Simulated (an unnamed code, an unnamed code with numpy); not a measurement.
# BaTe: band edges against volume, part 3 of 3

How does the volume move the gap of BaTe? The cell was relaxed beforehand at this level; its volume lies 11.1 % over that of the starting entry.

unnamed code; DFT PBE, scalar-relativistic, plane waves, PAW.

So far, gap on the ground-state mesh (eV): step 2 (tight relaxation) 1.66; step 3 (another volume, V/V0 1.06) 1.75; step 5 (curvature at the band edges, V/V0 1.06) 1.75; step 8 (curvature at the band edges, V/V0 1.03) 1.71; step 11 (curvature at the band edges, V/V0 0.97) 1.60.

The database entry behind the starting cell differs from later determinations by our own check (about 2.5 % short), so it need not match the best structure at ambient conditions.

**13. Bands over the whole zone, V/V0 0.94**

input.yaml reads:

```yaml
crystal:
  lattice:
    - [0.0, 3.4601488565, 3.4601488565]
    - [3.4601488565, 0.0, 3.4601488565]
    - [3.4601488565, 3.4601488565, 0.0]
  atoms:
    - { symbol: Ba, position: [0.0, 0.0, 0.0] }
    - { symbol: Te, position: [0.5, 0.5, 0.5] }
kpoints:
  mp_grid: { grid: [8, 8, 8] }
  band_path:
    path:
      - [[0.0, 0.0, 0.0], [0.5, 0.0, 0.5], [0.625, 0.25, 0.625]]
      - [[0.375, 0.375, 0.75], [0.0, 0.0, 0.0], [0.5, 0.5, 0.5], [0.5, 0.25, 0.75], [0.5, 0.0, 0.5]]
    npoints: 8
hamiltonian:
  xc: pbe
scf:
  occupations: { method: gaussian, width: 0.01 }
  n_extra_bands: 8
output:
  eigenvalues: true
  boltztrap: { nscf_kmesh: [12, 12, 12] }
checkpoint:
  read: start.run
  write: ck
  compress: false
  write_wavefunctions: false
  write_every: 100000
```

Started as:

```
dft run input.yaml --threads 4 --pin off --max-ram 8192MiB --backend cpu --events-out ev --progress --plain --runs-dir out
```

Numbers of over 12 decimals in the logs are rounded to 6 here.

Output:

```text
[...]
Crystal: 2 atoms, lattice volume = 82.854 Å³
Basis set: ecut = 420 eV, 1639 PW (Γ)
Bands: 21, of which v1, the nominal top of the filled ones, is band 13 counted from 1 (12 counted from 0)
Symmetry: 48 space group operations
[...]
k-points: 29 of 512
[...]
--- Band table (eV; the first three rows and the last of 29) ---
  k-point 0: bands = [... 9 lower, -2.8102, 6.7502, 6.7502, 6.7502, 9.7441, 9.7441, 9.7441, 9.8748, ... 4 higher]
  k-point 1: bands = [... 9 lower, -2.6760, 6.2397, 6.5165, 6.5165, 9.7578, 9.9395, 9.9395, 10.5375, ... 4 higher]
  k-point 2: bands = [... 9 lower, -2.3741, 5.3810, 6.0800, 6.0800, 9.9109, 10.4631, 10.4631, 11.8105, ... 4 higher]
  k-point 28: bands = [... 9 lower, -2.3548, 5.4649, 5.8507, 5.8507, 10.2920, 10.2920, 11.7510, 12.0868, ... 4 higher]
[key lines of the parts left out:]
SCF converged after 3 iterations
Free energy (F): -12933.106428 eV
Fermi energy:    7.515097 eV
```

Elapsed: 3.3 s, on 4 threads of Intel Xeon Platinum 8488C (Sapphire Rapids), shared host; peak memory 0.51 GiB; 11 s of CPU time.

**14. Curvature at the band edges, V/V0 0.94**

input.yaml, the sections that differ from step 13:

```yaml
kpoints:
  mp_grid: { grid: [8, 8, 8] }
output:
  eigenvalues: true
  eigenstates:
    kpoints:
      - [0.0, -0.5, -0.5]
      - [0.0, -0.495594402, -0.495594402]
      - [0.004405598, -0.5, -0.495594402]
      - [0.004405598, -0.495594402, -0.5]
      - [0.003115228, -0.496884772, -0.493769543]
      - [-0.003115228, -0.496884772, -0.5]
      - [0.003115228, -0.493769543, -0.496884772]
      - [-0.003115228, -0.5, -0.496884772]
      [... 151 more points cut here ...]
# crystal, hamiltonian, scf, checkpoint: as in step 13
```

Output:

```text
[...]
Crystal: 2 atoms, lattice volume = 82.854 Å³
Basis set: ecut = 420 eV, 1639 PW (Γ)
Bands: 21, of which v1, the nominal top of the filled ones, is band 13 counted from 1 (12 counted from 0)
Symmetry: 48 space group operations
[...]
k-points: 29 of 512
[...]
--- Band table (eV; the first three rows and the last of 29) ---
  k-point 0: bands = [... 9 lower, -2.8102, 6.7502, 6.7502, 6.7502, 9.7441, 9.7441, 9.7441, 9.8748, ... 4 higher]
  k-point 1: bands = [... 9 lower, -2.6760, 6.2397, 6.5165, 6.5165, 9.7578, 9.9395, 9.9395, 10.5375, ... 4 higher]
  k-point 2: bands = [... 9 lower, -2.3741, 5.3810, 6.0800, 6.0800, 9.9109, 10.4631, 10.4631, 11.8105, ... 4 higher]
  k-point 28: bands = [... 9 lower, -2.3548, 5.4649, 5.8507, 5.8507, 10.2920, 10.2920, 11.7510, 12.0868, ... 4 higher]
[key lines of the parts left out:]
SCF converged after 3 iterations
Free energy (F): -12933.106428 eV
Fermi energy:    7.515097 eV
```

Elapsed: 4.1 s, on 4 threads; peak memory 0.52 GiB.

At V/V0 = 0.94 the gap is 1.53 eV, from Γ to X, against 1.60 eV (Γ to X) at 0.97.

**15. Another volume, V/V0 0.9**

The next volume of the series.

The cell differs from the one that the last finished run ended in (a 4.893 → 4.823 Å, b 4.893 → 4.823 Å, c 4.893 → 4.823 Å).

input.yaml reads:

```yaml
crystal:
  lattice:
    - [0.0, 3.410355619, 3.410355619]
    - [3.410355619, 0.0, 3.410355619]
    - [3.410355619, 3.410355619, 0.0]
  atoms:
    - { symbol: Ba, position: [0.0, 0.0, 0.0] }
    - { symbol: Te, position: [0.5, 0.5, 0.5] }
kpoints:
  mp_grid: { grid: [8, 8, 8] }
hamiltonian:
  xc: pbe
scf:
  occupations: { method: gaussian, width: 0.02 }
output:
  forces: true
  stress: true
  eigenvalues: true
```

Output:

```text
[...]
Crystal: 2 atoms, lattice volume = 79.328 Å³
Basis set: ecut = 420 eV, 1471 PW (Γ), exchange–correlation on 72×72×72 points (8 copies of the dense FFT grid, shifted against one another)
Bands: 17, of which v1, the nominal top of the filled ones, is band 13 counted from 1 (12 counted from 0)
Symmetry: 48 space group operations
[...]
k-points: 29 of 512
[...]
--- Band table (eV; the first three rows and the last of 29) ---
  k-point 0: bands = [... 9 lower, -2.4297, 7.2278, 7.2278, 7.2278, 10.1924, 10.1924, 10.1924, 10.5407]
  k-point 1: bands = [... 9 lower, -2.2661, 6.6934, 6.9719, 6.9719, 10.2214, 10.3975, 10.3975, 11.2110]
  k-point 2: bands = [... 9 lower, -1.9088, 5.7914, 6.5005, 6.5005, 10.3855, 10.9464, 10.9464, 12.5189]
  k-point 28: bands = [... 9 lower, -1.9073, 5.8634, 6.3147, 6.3147, 10.7749, 10.7749, 12.3647, 12.7425]
[key lines of the parts left out:]
SCF converged after 6 iterations
Free energy (F): -12933.043091 eV
Fermi energy:    7.942322 eV
P = ⅓ Tr σ = 3.7939 GPa (37.939 kbar)
```

The job ended after 1.1 s (4 threads; peak memory 0.51 GiB; 3.1 s of CPU time).

The run ends at a pressure of 3.79 GPa.

**16. Bands over the whole zone, V/V0 0.9**

input.yaml, the sections that differ from step 15:

```yaml
kpoints:
  mp_grid: { grid: [8, 8, 8] }
  band_path:
    path:
      - [[0.0, 0.0, 0.0], [0.5, 0.0, 0.5], [0.625, 0.25, 0.625]]
      - [[0.375, 0.375, 0.75], [0.0, 0.0, 0.0], [0.5, 0.5, 0.5], [0.5, 0.25, 0.75], [0.5, 0.0, 0.5]]
    npoints: 8
scf:
  occupations: { method: gaussian, width: 0.01 }
  n_extra_bands: 8
output:
  eigenvalues: true
  boltztrap: { nscf_kmesh: [12, 12, 12] }
checkpoint:
  read: start.run
  write: ck
  compress: false
  write_wavefunctions: false
  write_every: 100000
# crystal, hamiltonian: as in step 15
```

Output:

```text
[...]
Crystal: 2 atoms, lattice volume = 79.328 Å³
Basis set: ecut = 420 eV, 1471 PW (Γ)
Bands: 21, of which v1, the nominal top of the filled ones, is band 13 counted from 1 (12 counted from 0)
Symmetry: 48 space group operations
[...]
k-points: 29 of 512
[...]
--- Band table (eV; the first three rows and the last of 29) ---
  k-point 0: bands = [... 9 lower, -2.4297, 7.2277, 7.2277, 7.2277, 10.1924, 10.1924, 10.1924, 10.5407, ... 4 higher]
  k-point 1: bands = [... 9 lower, -2.2661, 6.6934, 6.9718, 6.9718, 10.2214, 10.3975, 10.3975, 11.2109, ... 4 higher]
  k-point 2: bands = [... 9 lower, -1.9088, 5.7914, 6.5005, 6.5005, 10.3855, 10.9464, 10.9464, 12.5189, ... 4 higher]
  k-point 28: bands = [... 9 lower, -1.9073, 5.8634, 6.3147, 6.3147, 10.7749, 10.7749, 12.3647, 12.7424, ... 4 higher]
[key lines of the parts left out:]
SCF converged after 3 iterations
Free energy (F): -12933.043097 eV
Fermi energy:    7.942303 eV
```

Elapsed: 2.6 s, on 4 threads; peak memory 0.51 GiB; 8.7 s of CPU time.

**17. Curvature at the band edges, V/V0 0.9**

input.yaml, the sections that differ from step 16:

```yaml
kpoints:
  mp_grid: { grid: [8, 8, 8] }
output:
  eigenvalues: true
  eigenstates:
    kpoints:
      - [0.0, -0.5, -0.5]
      - [0.0, -0.4956578, -0.4956578]
      - [0.0043422, -0.5, -0.4956578]
      - [0.0043422, -0.4956578, -0.5]
      - [0.003070399, -0.496929601, -0.493859202]
      - [-0.003070399, -0.496929601, -0.5]
      - [0.003070399, -0.493859202, -0.496929601]
      - [-0.003070399, -0.5, -0.496929601]
      [... 151 more points cut here ...]
# crystal, hamiltonian, scf, checkpoint: as in step 16
```

Output:

```text
[...]
Crystal: 2 atoms, lattice volume = 79.328 Å³
Basis set: ecut = 420 eV, 1471 PW (Γ)
Bands: 21, of which v1, the nominal top of the filled ones, is band 13 counted from 1 (12 counted from 0)
Symmetry: 48 space group operations
[...]
k-points: 29 of 512
[...]
--- Band table (eV; the first three rows and the last of 29) ---
  k-point 0: bands = [... 9 lower, -2.4297, 7.2277, 7.2277, 7.2277, 10.1924, 10.1924, 10.1924, 10.5407, ... 4 higher]
  k-point 1: bands = [... 9 lower, -2.2661, 6.6934, 6.9718, 6.9718, 10.2214, 10.3975, 10.3975, 11.2109, ... 4 higher]
  k-point 2: bands = [... 9 lower, -1.9088, 5.7914, 6.5005, 6.5005, 10.3855, 10.9464, 10.9464, 12.5189, ... 4 higher]
  k-point 28: bands = [... 9 lower, -1.9073, 5.8634, 6.3147, 6.3147, 10.7749, 10.7749, 12.3647, 12.7424, ... 4 higher]
[key lines of the parts left out:]
SCF converged after 3 iterations
Free energy (F): -12933.043097 eV
Fermi energy:    7.942303 eV
```

Wall time 3.7 s (4 threads); peak memory 0.55 GiB; 13 s of CPU time.

Principal masses from central differences at 0.008 and 0.03 1/Å; none where several bands meet, where no mass tensor could be fitted or where the gap at the point is too small for a parabola. Band extrema:

```csv
band,point,k1,k2,k3,valleys in the zone,degeneracy,E - E_VBM (eV),direct gap there (eV),m1 (m_e),m2 (m_e),m3 (m_e),DOS mass of one valley (m_e),conductivity mass (m_e),non-parabolicity (1/eV)
conduction,X,0,-0.5,-0.5,3,1,1.429,1.77,0.25,0.25,1.3,0.434,0.343,-
valence,Γ,0,0,0,1,3,0,2.965,-,-,-,-,-,-
valence,X,0,-0.5,-0.5,3,2,-0.341,1.77,-,-,-,-,-,-
```

At V/V0 = 0.9 the gap is 1.43 eV, from Γ to X, against 1.53 eV (Γ to X) at 0.94.

**18. Another volume, V/V0 0.85**

The next volume of the series.

The cell differs from the one that the last finished run ended in (a 4.823 → 4.732 Å, b 4.823 → 4.732 Å, c 4.823 → 4.732 Å).

input.yaml reads:

```yaml
crystal:
  lattice:
    - [0.0, 3.3459938627, 3.3459938627]
    - [3.3459938627, 0.0, 3.3459938627]
    - [3.3459938627, 3.3459938627, 0.0]
  atoms:
    - { symbol: Ba, position: [0.0, 0.0, 0.0] }
    - { symbol: Te, position: [0.5, 0.5, 0.5] }
kpoints:
  mp_grid: { grid: [8, 8, 8] }
hamiltonian:
  xc: pbe
scf:
  occupations: { method: gaussian, width: 0.02 }
output:
  forces: true
  stress: true
  eigenvalues: true
```

Output:

```text
[...]
Crystal: 2 atoms, lattice volume = 74.921 Å³
Basis set: ecut = 420 eV, 1459 PW (Γ), exchange–correlation on 64×64×64 points (8 copies of the dense FFT grid, shifted against one another)
Bands: 17, of which v1, the nominal top of the filled ones, is band 13 counted from 1 (12 counted from 0)
Symmetry: 48 space group operations
[...]
k-points: 29 of 512
[...]
--- Band table (eV; the first three rows and the last of 29) ---
  k-point 0: bands = [... 9 lower, -1.9013, 7.8913, 7.8913, 7.8913, 10.8047, 10.8047, 10.8047, 11.4652]
  k-point 1: bands = [... 9 lower, -1.6883, 7.3243, 7.6030, 7.6030, 10.8495, 11.0230, 11.0230, 12.0978]
  k-point 2: bands = [... 9 lower, -1.2469, 6.3631, 7.0822, 7.0822, 11.0325, 11.6061, 11.6061, 13.3365]
  k-point 28: bands = [... 9 lower, -1.2759, 6.4166, 6.9682, 6.9682, 11.4361, 11.4361, 13.2091, 13.6437]
[key lines of the parts left out:]
SCF converged after 6 iterations
Free energy (F): -12932.901537 eV
Fermi energy:    8.531781 eV
P = ⅓ Tr σ = 6.6291 GPa (66.291 kbar)
```

Elapsed: 1.1 s, on 4 threads; peak memory 0.52 GiB.

The run ends at a pressure of 6.63 GPa.

**19. Bands over the whole zone, V/V0 0.85**

input.yaml, the sections that differ from step 18:

```yaml
kpoints:
  mp_grid: { grid: [8, 8, 8] }
  band_path:
    path:
      - [[0.0, 0.0, 0.0], [0.5, 0.0, 0.5], [0.625, 0.25, 0.625]]
      - [[0.375, 0.375, 0.75], [0.0, 0.0, 0.0], [0.5, 0.5, 0.5], [0.5, 0.25, 0.75], [0.5, 0.0, 0.5]]
    npoints: 8
scf:
  occupations: { method: gaussian, width: 0.01 }
  n_extra_bands: 8
output:
  eigenvalues: true
  boltztrap: { nscf_kmesh: [12, 12, 12] }
checkpoint:
  read: start.run
  write: ck
  compress: false
  write_wavefunctions: false
  write_every: 100000
# crystal, hamiltonian: as in step 18
```

Output:

```text
[...]
Crystal: 2 atoms, lattice volume = 74.921 Å³
Basis set: ecut = 420 eV, 1459 PW (Γ)
Bands: 21, of which v1, the nominal top of the filled ones, is band 13 counted from 1 (12 counted from 0)
Symmetry: 48 space group operations
[...]
k-points: 29 of 512
[...]
--- Band table (eV; the first three rows and the last of 29) ---
  k-point 0: bands = [... 9 lower, -1.9013, 7.8913, 7.8913, 7.8913, 10.8047, 10.8047, 10.8047, 11.4652, ... 4 higher]
  k-point 1: bands = [... 9 lower, -1.6883, 7.3243, 7.6030, 7.6030, 10.8495, 11.0229, 11.0229, 12.0978, ... 4 higher]
  k-point 2: bands = [... 9 lower, -1.2469, 6.3630, 7.0822, 7.0822, 11.0324, 11.6061, 11.6061, 13.3365, ... 4 higher]
  k-point 28: bands = [... 9 lower, -1.2759, 6.4165, 6.9682, 6.9682, 11.4360, 11.4360, 13.2091, 13.6437, ... 4 higher]
[key lines of the parts left out:]
SCF converged after 3 iterations
Free energy (F): -12932.901542 eV
Fermi energy:    8.531770 eV
```

Elapsed: 2.8 s, on 4 threads; peak memory 0.5 GiB.

The electronic bands at the labelled points (eV, zero at the Fermi level of the run; v1 is the highest filled band, c1 the lowest empty one):

```
    point     v3     v2     v1    c1    c2    c3    c4
        Γ  -0.64  -0.64  -0.64  2.27  2.27  2.27  2.93
  halfway  -2.36  -0.95  -0.95  1.26  3.49  3.66  4.14
        X  -1.69  -0.96  -0.96  0.64  4.11  4.74  5.68
  halfway  -1.68  -1.35  -1.13  1.02  4.49  5.15  5.33
        U  -2.02  -1.66  -1.49  1.85  4.64  4.84  5.12
jump to K  -2.02  -1.66  -1.49  1.85  4.64  4.84  5.12
  halfway  -2.49  -1.75  -1.22  2.71  3.00  3.63  4.14
        Γ  -0.64  -0.64  -0.64  2.27  2.27  2.27  2.93
  halfway  -2.17  -1.45  -1.45  2.50  3.07  3.07  4.80
        L  -3.18  -1.99  -1.99  3.65  4.54  4.63  4.63
  halfway  -2.67  -1.79  -1.76  3.12  3.44  5.00  5.29
        W  -2.12  -1.56  -1.56  2.90  2.90  4.68  5.11
  halfway  -1.67  -1.59  -1.26  1.38  4.44  4.65  5.41
        X  -1.69  -0.96  -0.96  0.64  4.11  4.74  5.68
```

The electronic bands as a text plot (rows in eV, shown from -3.2 to 5.6 only):

```
    5.4 |+        +   +++ +     +     ++     +++      +++    ++++
    5.1 |              ++++   ++ ++         +       +++++++++ ++
    4.7 |  ++   ++ ++++ ++++  ++            +   ++++++   +++++  +
    4.3 |     ++  +   ++   +++  +  ++      +    + ++         ++++
    4.0 |       ++++++     +++++   ++      +   +    +       +
    3.6 | +  +++++          ++  +++      ++  ++ +++++++
    3.2 |+++++                ++ ++++++++   +        +++   +
    2.9 |++++                   +++++ ++   + +++       ++++
    2.5 | +                +     +++++  +++++              +
    2.1 |++                          ++++                   +
    1.8 |  ++            ++
    1.4 |    +++                                             +
    1.0 |       ++     ++                                     ++
    0.7 |         +++++                                         +
    0.3 |
   -0.1 |
   -0.4 |
   -0.8 |*************             ********
   -1.2 |             ***       *****    ***                 ****
   -1.5 |  **        *********** ****      ****        **********
   -1.9 |          **    **********            ********    **
   -2.3 |    ******        *                *           ***
   -2.6 |                   *****            **       **
   -3.0 |                                      *******
         Γ           X  U|K            Γ         L        W     X
```

On this path the gap is indirect, 1.28 eV, with the valence top at Γ and the conduction bottom at X. The least direct gap is 1.60 eV.

**20. Effective masses, V/V0 0.85**

input.yaml, the sections that differ from step 19:

```yaml
kpoints:
  mp_grid: { grid: [8, 8, 8] }
output:
  eigenvalues: true
  eigenstates:
    kpoints:
      - [0.0, -0.5, -0.5]
      - [0.0, -0.495739748, -0.495739748]
      - [0.004260252, -0.5, -0.495739748]
      - [0.004260252, -0.495739748, -0.5]
      - [0.003012453, -0.496987547, -0.493975094]
      - [-0.003012453, -0.496987547, -0.5]
      - [0.003012453, -0.493975094, -0.496987547]
      - [-0.003012453, -0.5, -0.496987547]
      [... 151 more points cut here ...]
# crystal, hamiltonian, scf, checkpoint: as in step 19
```

Output:

```text
[...]
Crystal: 2 atoms, lattice volume = 74.921 Å³
Basis set: ecut = 420 eV, 1459 PW (Γ)
Bands: 21, of which v1, the nominal top of the filled ones, is band 13 counted from 1 (12 counted from 0)
Symmetry: 48 space group operations
[...]
k-points: 29 of 512
[...]
--- Band table (eV; the first three rows and the last of 29) ---
  k-point 0: bands = [... 9 lower, -1.9013, 7.8913, 7.8913, 7.8913, 10.8047, 10.8047, 10.8047, 11.4652, ... 4 higher]
  k-point 1: bands = [... 9 lower, -1.6883, 7.3243, 7.6030, 7.6030, 10.8495, 11.0229, 11.0229, 12.0978, ... 4 higher]
  k-point 2: bands = [... 9 lower, -1.2469, 6.3630, 7.0822, 7.0822, 11.0324, 11.6061, 11.6061, 13.3365, ... 4 higher]
  k-point 28: bands = [... 9 lower, -1.2759, 6.4165, 6.9682, 6.9682, 11.4360, 11.4360, 13.2091, 13.6437, ... 4 higher]
[key lines of the parts left out:]
SCF converged after 3 iterations
Free energy (F): -12932.901542 eV
Fermi energy:    8.531770 eV
```

Run time: 3.2 s. Hardware: 4 threads; peak memory 0.53 GiB.

Principal masses from central differences at 0.008 and 0.03 1/Å; none where several bands meet, where no mass tensor could be fitted or where the gap at the point is too small for a parabola. Band extrema:

```
      band  point  k1    k2    k3  valleys in the zone  degeneracy  E - E_VBM (eV)  direct gap there (eV)  m1 (m_e)  m2 (m_e)  m3 (m_e)  DOS mass of one valley (m_e)  conductivity mass (m_e)  non-parabolicity (1/eV)
conduction      X   0  -0.5  -0.5                    3           1           1.281                  1.604     0.231     0.231      1.28                         0.408                    0.318                        -
   valence      Γ   0     0     0                    1           3               0                  2.913         -         -         -                             -                        -                        -
   valence      X   0  -0.5  -0.5                    3           2         -0.3234                  1.604         -         -         -                             -                        -                        -
```

At V/V0 = 0.85 the gap is 1.28 eV, from Γ to X, against 1.43 eV (Γ to X) at 0.9.

**21. The series**

This step: DFT PBE, scalar-relativistic, plane waves, PAW (unnamed code with numpy post-processing).

Series, by row:

```csv
V/V0,pressure (GPa),gap (eV),VBM,CBM,electron conductivity mass (m_e),hole conductivity mass (m_e)
1.06,-1.47,1.755,Γ,X,0.404,0.749
1.03,-0.79,1.708,Γ,X,0.393,0.717
0.97,0.93,1.596,Γ,X,0.371,0.653
0.94,2.03,1.53,Γ,X,0.359,0.619
0.9,3.79,1.429,Γ,X,0.343,0.576
0.85,6.63,1.281,Γ,X,0.318,0.522
```

Table of gap by pressure:

| pressure (GPa) | gap (eV) |
| --- | --- |
| -1.47 | 1.75 |
| -0.79 | 1.71 |
| 0.93 | 1.60 |
| 2.03 | 1.53 |
| 3.79 | 1.43 |
| 6.63 | 1.28 |

**22. What came out**

```yaml
v_v0_first_and_last: 1.06 and 0.85
pressure_gpa_first_and_last: -1.47 and 6.63
gap_ev_first_and_last: 1.755 and 1.281
electron_conductivity_mass_m_e_first_and_last: 0.404 and 0.318
hole_conductivity_mass_m_e_first_and_last: 0.749 and 0.522
```

A parabola through the 4 points from -1.5 to 2.0 GPa with the conduction minimum at X gives a gap of 1.66 eV and a slope of -65 meV/GPa at zero pressure. The gap narrows with pressure over the whole range. A real crystal may change phase within this range. Semilocal functionals usually give gaps that are too small, and light masses that are too light along with them. Spin–orbit coupling is left out, which can shift and split bands of the heavier elements.

[Launcher and loader lines and one remark on files are left out of these logs.]

[Logs are printed without paths, hosts, clocks, repeated set-up lines and the standing remarks that a program may print on its own settings, such as how far it seeks lower states.]

[Hosts, paths, dates, database ids (printed as entryN), source tags and the programs' standing remarks are cut or masked in the printed files.]
